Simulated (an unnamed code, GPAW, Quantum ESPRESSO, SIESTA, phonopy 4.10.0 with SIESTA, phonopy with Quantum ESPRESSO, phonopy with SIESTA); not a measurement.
# ZrC (Fm-3m): bases and programs for finite displacements, part 2 of 2

Wanted: supercells of ZrC (Fm-3m) of one size, with several sources of forces.

Quantum ESPRESSO 7.5; DFT PBEsol, plane waves, GBRV ultrasoft pseudopotentials (first level; the others are named where they enter).

So far, highest frequency (cm⁻¹): step 5 (force constants by phonopy, Quantum ESPRESSO PBEsol (own …) 665.

The database entry behind the starting cell differs from later determinations by our own check (an axis about 0.7 % long against later determinations), so it need not match the best structure at ambient conditions.

## (8) Force constants by phonopy, SIESTA PBEsol DZP (own cell)

Input file phonons.py:

```python
import numpy as np
import phonopy

ph = phonopy.load('phonopy_disp.yaml', produce_fc=False, is_nac=False)
f = np.load('forces.npy')
ph.forces = f - f.mean(axis=1, keepdims=True)
ph.produce_force_constants()
ph.symmetrize_force_constants()
ph.run_mesh([2, 2, 2], is_gamma_center=True)
for q, w, x in zip(ph.mesh.qpoints, ph.mesh.weights, ph.mesh.frequencies):
    print('q', np.round(q, 4), 'weight', w, 'THz', np.round(x, 3))
ph.run_mesh([15, 15, 15], is_gamma_center=True)
ph.run_thermal_properties(temperatures=[100, 300], cutoff_frequency=0.05)
for t, F, S, C in zip(*ph.thermal_properties.thermal_properties):
    print(f'T {t:.0f} K  F {F:.3f} kJ/mol  S {S:.3f} J/K/mol  Cv {C:.3f} J/K/mol')
```

Launch:

```bash
> python phonons.py
```

Numbers from this step:

```
mean frequency                                                     : 386.1 cm⁻¹
Debye temperature (second moment)                                  : 781 K
logarithmic mean frequency                                         : 346.4 cm⁻¹
highest optical zone-centre mode (no LO-TO term)                   : 465.8 cm⁻¹
lowest optical zone-centre mode                                    : 465.8 cm⁻¹
lowest mode on the q mesh (acoustic ones at the zone centre apart) : 197.2 cm⁻¹
zero-point energy per atom                                         : 71.8 meV
heat capacity at 300 K                                             : 18.54 J/(mol atoms K)
vibrational entropy at 300 K                                       : 15.95 J/(mol atoms K)
```

No LO-TO term; unit eigenvectors of the mass-weighted matrix. The modes at Γ (shares of kinetic energy by element, %):

```
mode  frequency (cm⁻¹)  symmetry  Zr %  C %
   1               0.0       T1u    88   12
   2               0.0       T1u    88   12
   3               0.0       T1u    88   12
   4             465.8       T1u    12   88
   5             465.8       T1u    12   88
   6             465.8       T1u    12   88
```

Frequencies (cm⁻¹) at each irreducible wavevector; negative means imaginary. Frequencies by wavevector:

```csv
q (fractions),star,mode 1,mode 2,mode 3,mode 4,mode 5,mode 6
0 0 0,1,0,0,0,465.8,465.8,465.8
-0.5 0 0,4,197.2,197.2,336.2,545.6,545.6,676
-0.5 -0.5 0,3,217.2,217.2,273.8,487.4,487.4,553.4
```

Phonopy, no LO-TO term. The phonon branches at the labelled points (cm⁻¹):

| point | branch 1 | branch 2 | branch 3 | branch 4 | branch 5 | branch 6 |
| --- | --- | --- | --- | --- | --- | --- |
| Γ | 0 | 0 | 0 | 466 | 466 | 466 |
| halfway | 183 | 183 | 223 | 508 | 508 | 539 |
| X | 217 | 217 | 274 | 487 | 487 | 553 |
| halfway | 215 | 231 | 273 | 492 | 508 | 558 |
| U | 208 | 261 | 268 | 504 | 554 | 568 |
| jump to K | 208 | 261 | 268 | 504 | 554 | 568 |
| halfway | 157 | 204 | 260 | 502 | 538 | 584 |
| Γ | 0 | 0 | 0 | 466 | 466 | 466 |
| halfway | 150 | 150 | 247 | 504 | 504 | 576 |
| L | 197 | 197 | 336 | 546 | 546 | 676 |
| halfway | 203 | 229 | 307 | 526 | 550 | 625 |
| W | 231 | 257 | 257 | 522 | 555 | 555 |
| halfway | 224 | 232 | 271 | 505 | 515 | 560 |
| X | 217 | 217 | 274 | 487 | 487 | 553 |

The phonon density of states has structure finer than the step of the table below, so its rows give means over 25 cm⁻¹, whole bins alone (the curve runs from -10 to 705 cm⁻¹). Peaks (cm⁻¹: height): C 516.3: 0.0449; Zr 205.9: 0.0348, 273.4: 0.0212.

Phonopy on the run's constants, 21x21x21 mesh, Gaussian sigma 5.1 cm-1. Phonon density of states against wavenumber; means over each step; values in 1/cm⁻¹/cell:

```
wavenumber (cm⁻¹)        C       Zr
               25   5.6e-6   4.8e-5
               50   2.8e-5   2.2e-4
               75   5.6e-5   5.2e-4
              100   1.1e-4  0.00117
              125   1.6e-4  0.00227
              150   2.2e-4  0.00463
              175   2.7e-4   0.0112
              200   2.5e-4   0.0301
              225   1.5e-4   0.0228
              250   8.1e-5   0.0134
              275   6.0e-5   0.0176
              300   2.9e-5   0.0106
              325   5.3e-6  0.00391
              350        0   1.3e-4
              375        0        0
              400        0        0
              425        0        0
              450   4.6e-5   6.0e-6
              475  0.00300   2.4e-4
              500   0.0233   5.2e-4
              525   0.0330   3.5e-4
              550   0.0248   1.5e-4
              575   0.0139   7.3e-5
              600   0.0102   4.7e-5
              625  0.00617   2.0e-5
              650  0.00336   4.6e-6
              675   8.3e-4        0
```

Harmonic thermodynamic functions per atom, summed by phonopy over a mesh off the zone centre; melting is ignored. Thermodynamic functions:

```csv
T (K),F_vib (meV/atom),S (J/mol-atom/K),C_V (J/mol-atom/K)
0,71.8,0,0
50,71.77,0.305,1.154
100,71.11,2.537,5.96
200,65.05,9.323,13.97
300,51.88,15.95,18.54
400,32.31,21.65,20.91
500,7.31,26.47,22.21
600,-22.31,30.59,22.99
700,-55.91,34.17,23.48
800,-93,37.33,23.81
900,-133.2,40.15,24.04
1000,-176.1,42.69,24.2
```

The highest mode goes from 665 cm⁻¹ in the first level to 676 cm⁻¹, in a cell 1.1 % smaller, which alone would push it that way.

## (9) Side by side: Quantum ESPRESSO PBEsol GBRV ultrasoft 45 (own cell) and SIESTA PBEsol DZP (own cell)

Modes are matched by rank at each shared wavevector, so modes of unlike symmetry can be paired where their order differs.

Numbers from this step:

```yaml
root_mean_square_difference: 14.34 cm⁻¹
largest_difference: 22.57 cm⁻¹
root_mean_square_difference_on_the_path: 12 cm⁻¹
largest_difference_on_the_path: 22.5 cm⁻¹
```

The 12 of 15 modes that differ most. Frequencies side by side:

```
q (reciprocal lattice)  mode  Quantum ESPRESSO PBEsol GBRV ultrasoft 45 (own cell) (cm⁻¹)  SIESTA PBEsol DZP (own cell) (cm⁻¹)
                 0 0 0     4                                                        443.2                                465.8
                 0 0 0     5                                                        443.2                                465.8
                 0 0 0     6                                                        443.2                                465.8
              -0.5 0 0     1                                                        189.9                                197.2
              -0.5 0 0     2                                                        189.9                                197.2
              -0.5 0 0     3                                                        328.9                                336.2
              -0.5 0 0     4                                                        528.9                                545.6
              -0.5 0 0     5                                                        528.9                                545.6
              -0.5 0 0     6                                                        665.4                                  676
           -0.5 -0.5 0     4                                                        470.3                                487.4
           -0.5 -0.5 0     5                                                        470.3                                487.4
           -0.5 -0.5 0     6                                                        543.8                                553.4
```

Lines: Quantum ESPRESSO PBEsol GBRV ultrasoft 45 (own cell). Phonon branches along the path, in cm⁻¹:

```
  point  branch 1  branch 2  branch 3  branch 4  branch 5  branch 6
      Γ         0         0         0       443       443       443
halfway       180       180       216       489       489       525
      X       214       214       269       470       470       544
halfway       211       227       268       476       492       548
      U       204       256       263       487       540       556
      K       204       256       263       487       540       556
halfway       150       200       254       483       520       570
      Γ         0         0         0       443       443       443
halfway       146       146       242       485       485       561
      L       190       190       329       529       529       665
halfway       197       223       301       509       535       614
      W       225       252       252       506       542       542
halfway       220       228       266       488       500       550
      X       214       214       269       470       470       544
```

The same for SIESTA PBEsol DZP (own cell):

| point | branch 1 | branch 2 | branch 3 | branch 4 | branch 5 | branch 6 |
| --- | --- | --- | --- | --- | --- | --- |
| Γ | 0 | 0 | 0 | 466 | 466 | 466 |
| X | 217 | 217 | 274 | 487 | 487 | 553 |
| U | 208 | 261 | 268 | 504 | 554 | 568 |
| K | 208 | 261 | 268 | 504 | 554 | 568 |
| Γ | 0 | 0 | 0 | 466 | 466 | 466 |
| L | 197 | 197 | 336 | 546 | 546 | 676 |
| W | 231 | 257 | 257 | 522 | 555 | 555 |
| X | 217 | 217 | 274 | 487 | 487 | 553 |

Differences on the mesh leave out the acoustic modes at Γ and count each listed wavevector once.

The largest difference on the solved modes is 22.6 cm⁻¹, 3.4 % of the first level's highest frequency, between 443 and 466 cm⁻¹ as paired by rank.

## (10) Forces on displaced supercells, GPAW LDA dzp

Atomic orbitals (dzp) on a grid make a smaller and less complete basis than plane waves.

This step: DFT LDA, scalar-relativistic, numerical atomic orbitals (dzp), GPAW PAW setups (GPAW 26.7.0).

Input file forces.py:

```python
import os
import numpy as np
from ase.io import read, write
from gpaw import GPAW, FermiDirac
from glob import glob
from ase.parallel import parprint, world

def calculator(label):
    return GPAW(mode='lcao', basis='dzp', h=0.14, xc='LDA', kpts={'size': (7, 7, 7), 'gamma': True},
                occupations=FermiDirac(0.1), convergence={'density': 1e-7}, maxiter=200, txt=label + '.txt')

forces = []
for name in sorted(glob('POSCAR-*')):
    atoms = read(name, format='vasp')
    atoms.calc = calculator(name.replace('POSCAR', 'disp'))
    forces.append(atoms.get_forces())
    parprint(name, 'energy', round(atoms.get_potential_energy(), 6), 'eV  largest force', round(float(abs(forces[-1]).max()), 5), 'eV/A', flush=True)
if world.rank == 0:
    np.save('forces.npy', np.array(forces))
```

Input file POSCAR:

```
Zr C 
 1.0000000000000000
    -2.3341907000000006    0.0000000000000000    2.3341907000000011
     0.0000000000000000    2.3341907000000011    2.3341907000000011
    -2.3341907000000006    2.3341907000000011    0.0000000000000000
 Zr  C  
   1   1
Direct
  0.4999999999999999  0.5000000000000001  0.4999999999999999
  0.0000000000000000  0.0000000000000000 -0.0000000000000000
```

Input file displace.py:

```python
import phonopy
from phonopy.interface.calculator import read_crystal_structure, write_supercells_with_displacements

cell, info = read_crystal_structure('POSCAR', interface_mode='vasp')
ph = phonopy.Phonopy(cell, supercell_matrix=[2, 2, 2], primitive_matrix='P')
ph.generate_displacements(distance=0.03)
write_supercells_with_displacements('vasp', ph.supercell, ph.supercells_with_displacements)
ph.save('phonopy_disp.yaml')
print(len(ph.supercells_with_displacements), 'displaced supercells of', len(ph.supercell), 'atoms')
```

Launch:

```bash
> python displace.py
> mpirun -n 4 gpaw python forces.py
```

The run was cut off at its time limit.

The time allotted to this level ran out, so this level gives no phonons.

## (11) The ladder

Results are set side by side.

No LO-TO term in any row. Ladder, by row:

```csv
level,volume (Å³/atom),highest (cm⁻¹),mean of the real modes (cm⁻¹),"deepest imaginary point, path included (cm⁻¹; 0: none)",zero-point energy (eV/cell),supercell
Quantum ESPRESSO PBEsol GBRV ultrasoft 45 (own cell),12.72,665.4,375.7,0,0.1398,2x2x2
SIESTA PBEsol DZP (own cell),12.58,676,386.1,0,0.1436,2x2x2
```

The highest mode spans 665.4 to 676.0 cm⁻¹ over the rows.

## (12) Outcome

```json
{
  "space group after relaxation": "Fm-3m",
  "highest optical zone-centre mode (no LO-TO term) (first level)": "443.2 cm⁻¹",
  "lowest mode on the q mesh (acoustic ones at the zone centre apart) (first level)": "189.9 cm⁻¹",
  "zero-point energy per atom (first level)": "69.9 meV",
  "heat capacity at 300 K (first level)": "18.8 J/(mol atoms K)",
  "highest frequency, Quantum ESPRESSO PBEsol GBRV ultrasoft 45 (own cell)": "665.4 cm⁻¹",
  "highest frequency, SIESTA PBEsol DZP (own cell)": "676 cm⁻¹"
}
```

**Reading.** Each in its own relaxed cell, SIESTA PBEsol DZP misses Quantum ESPRESSO PBEsol GBRV ultrasoft 45 by 2.2 % of its highest frequency (root mean square). With Quantum ESPRESSO PBEsol, ZrC is stable on the wavevectors solved, and its spectrum reaches 665 cm⁻¹. Where modes are paired by rank, a crossing of modes can hide larger changes than these shares show. No phonons were obtained from GPAW LDA dzp. These are harmonic frequencies at zero temperature: anharmonic shifts and linewidths and thermal expansion are left out. In a metal the frequencies hang on the k mesh and the smearing, most of all near Kohn anomalies. The unnamed code's run uses PAW files made for PBE under another functional. The q mesh stands for a supercell only 6.6 Å across, so branches between the solved wavevectors are rough. The electrons are smeared by 0.1 eV in the forces, which acts like an electron temperature; in a metal or semimetal, modes can move by several per cent with it and with the k mesh.

[Host names and launcher messages were left out of these logs when they were recorded.]

[Logs are printed without paths, hosts, clocks, repeated set-up lines and the standing remarks that a program may print on its own settings, such as how far it seeks lower states.]

[Hosts, paths, dates, database ids (printed as entryN), source tags and the programs' standing remarks are cut or masked in the printed files.]
